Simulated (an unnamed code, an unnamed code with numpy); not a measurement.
```json
{"subject": "SnO2 (Cassiterite): band edges, effective masses and transport", "lattice_ang": [[4.7687, 0.0, 0.0], [0.0, 4.7687, 0.0], [0.0, 0.0, 3.2113]], "atoms": [["Sn", 0.0, 0.0, 0.0], ["Sn", 0.5, 0.5, 0.5], ["O", 0.3063, 0.3063, 0.0], ["O", 0.1937, 0.8063, 0.5], ["O", 0.6937, 0.6937, 0.0], ["O", 0.8063, 0.1937, 0.5]], "method": "DFT PBEsol, scalar-relativistic, plane waves, PAW; PAW set soft_1", "program": "unnamed code and the unnamed code with numpy post-processing", "settings_of_one_run": "cutoff 600 eV, 6×6×8 k-mesh, fixed occupations, PAW set soft 1", "cost": "5 runs, 43 s in all on 4 threads of Arm Neoverse V1, shared host (the runs of this entry)", "notes": "Semilocal functionals usually give gaps that are too small, and light masses that are too light along with them. Spin–orbit coupling is left out, which can shift and split bands of the heavier elements.", "results": {"gap": "0.925 eV, direct", "valence_band_maximum": "Γ", "conduction_band_minimum": "Γ", "electron_masses_m": "0.168, 0.186, 0.186", "hole_masses_m": "1.26, 1.26, 1.75", "seebeck_coefficient_at_300_k_p_type_1e19_cm_minus3_x_y_z": "346, 346, 348 µV/K"}}
```

[Launcher and loader lines and one remark on files are left out of these logs.]

[Logs are printed without paths, hosts, clocks, repeated set-up lines and the standing remarks that a program may print on its own settings, such as how far it seeks lower states.]

[Hosts, paths, dates, database ids (printed as entryN), source tags and the programs' standing remarks are cut or masked in the printed files.]
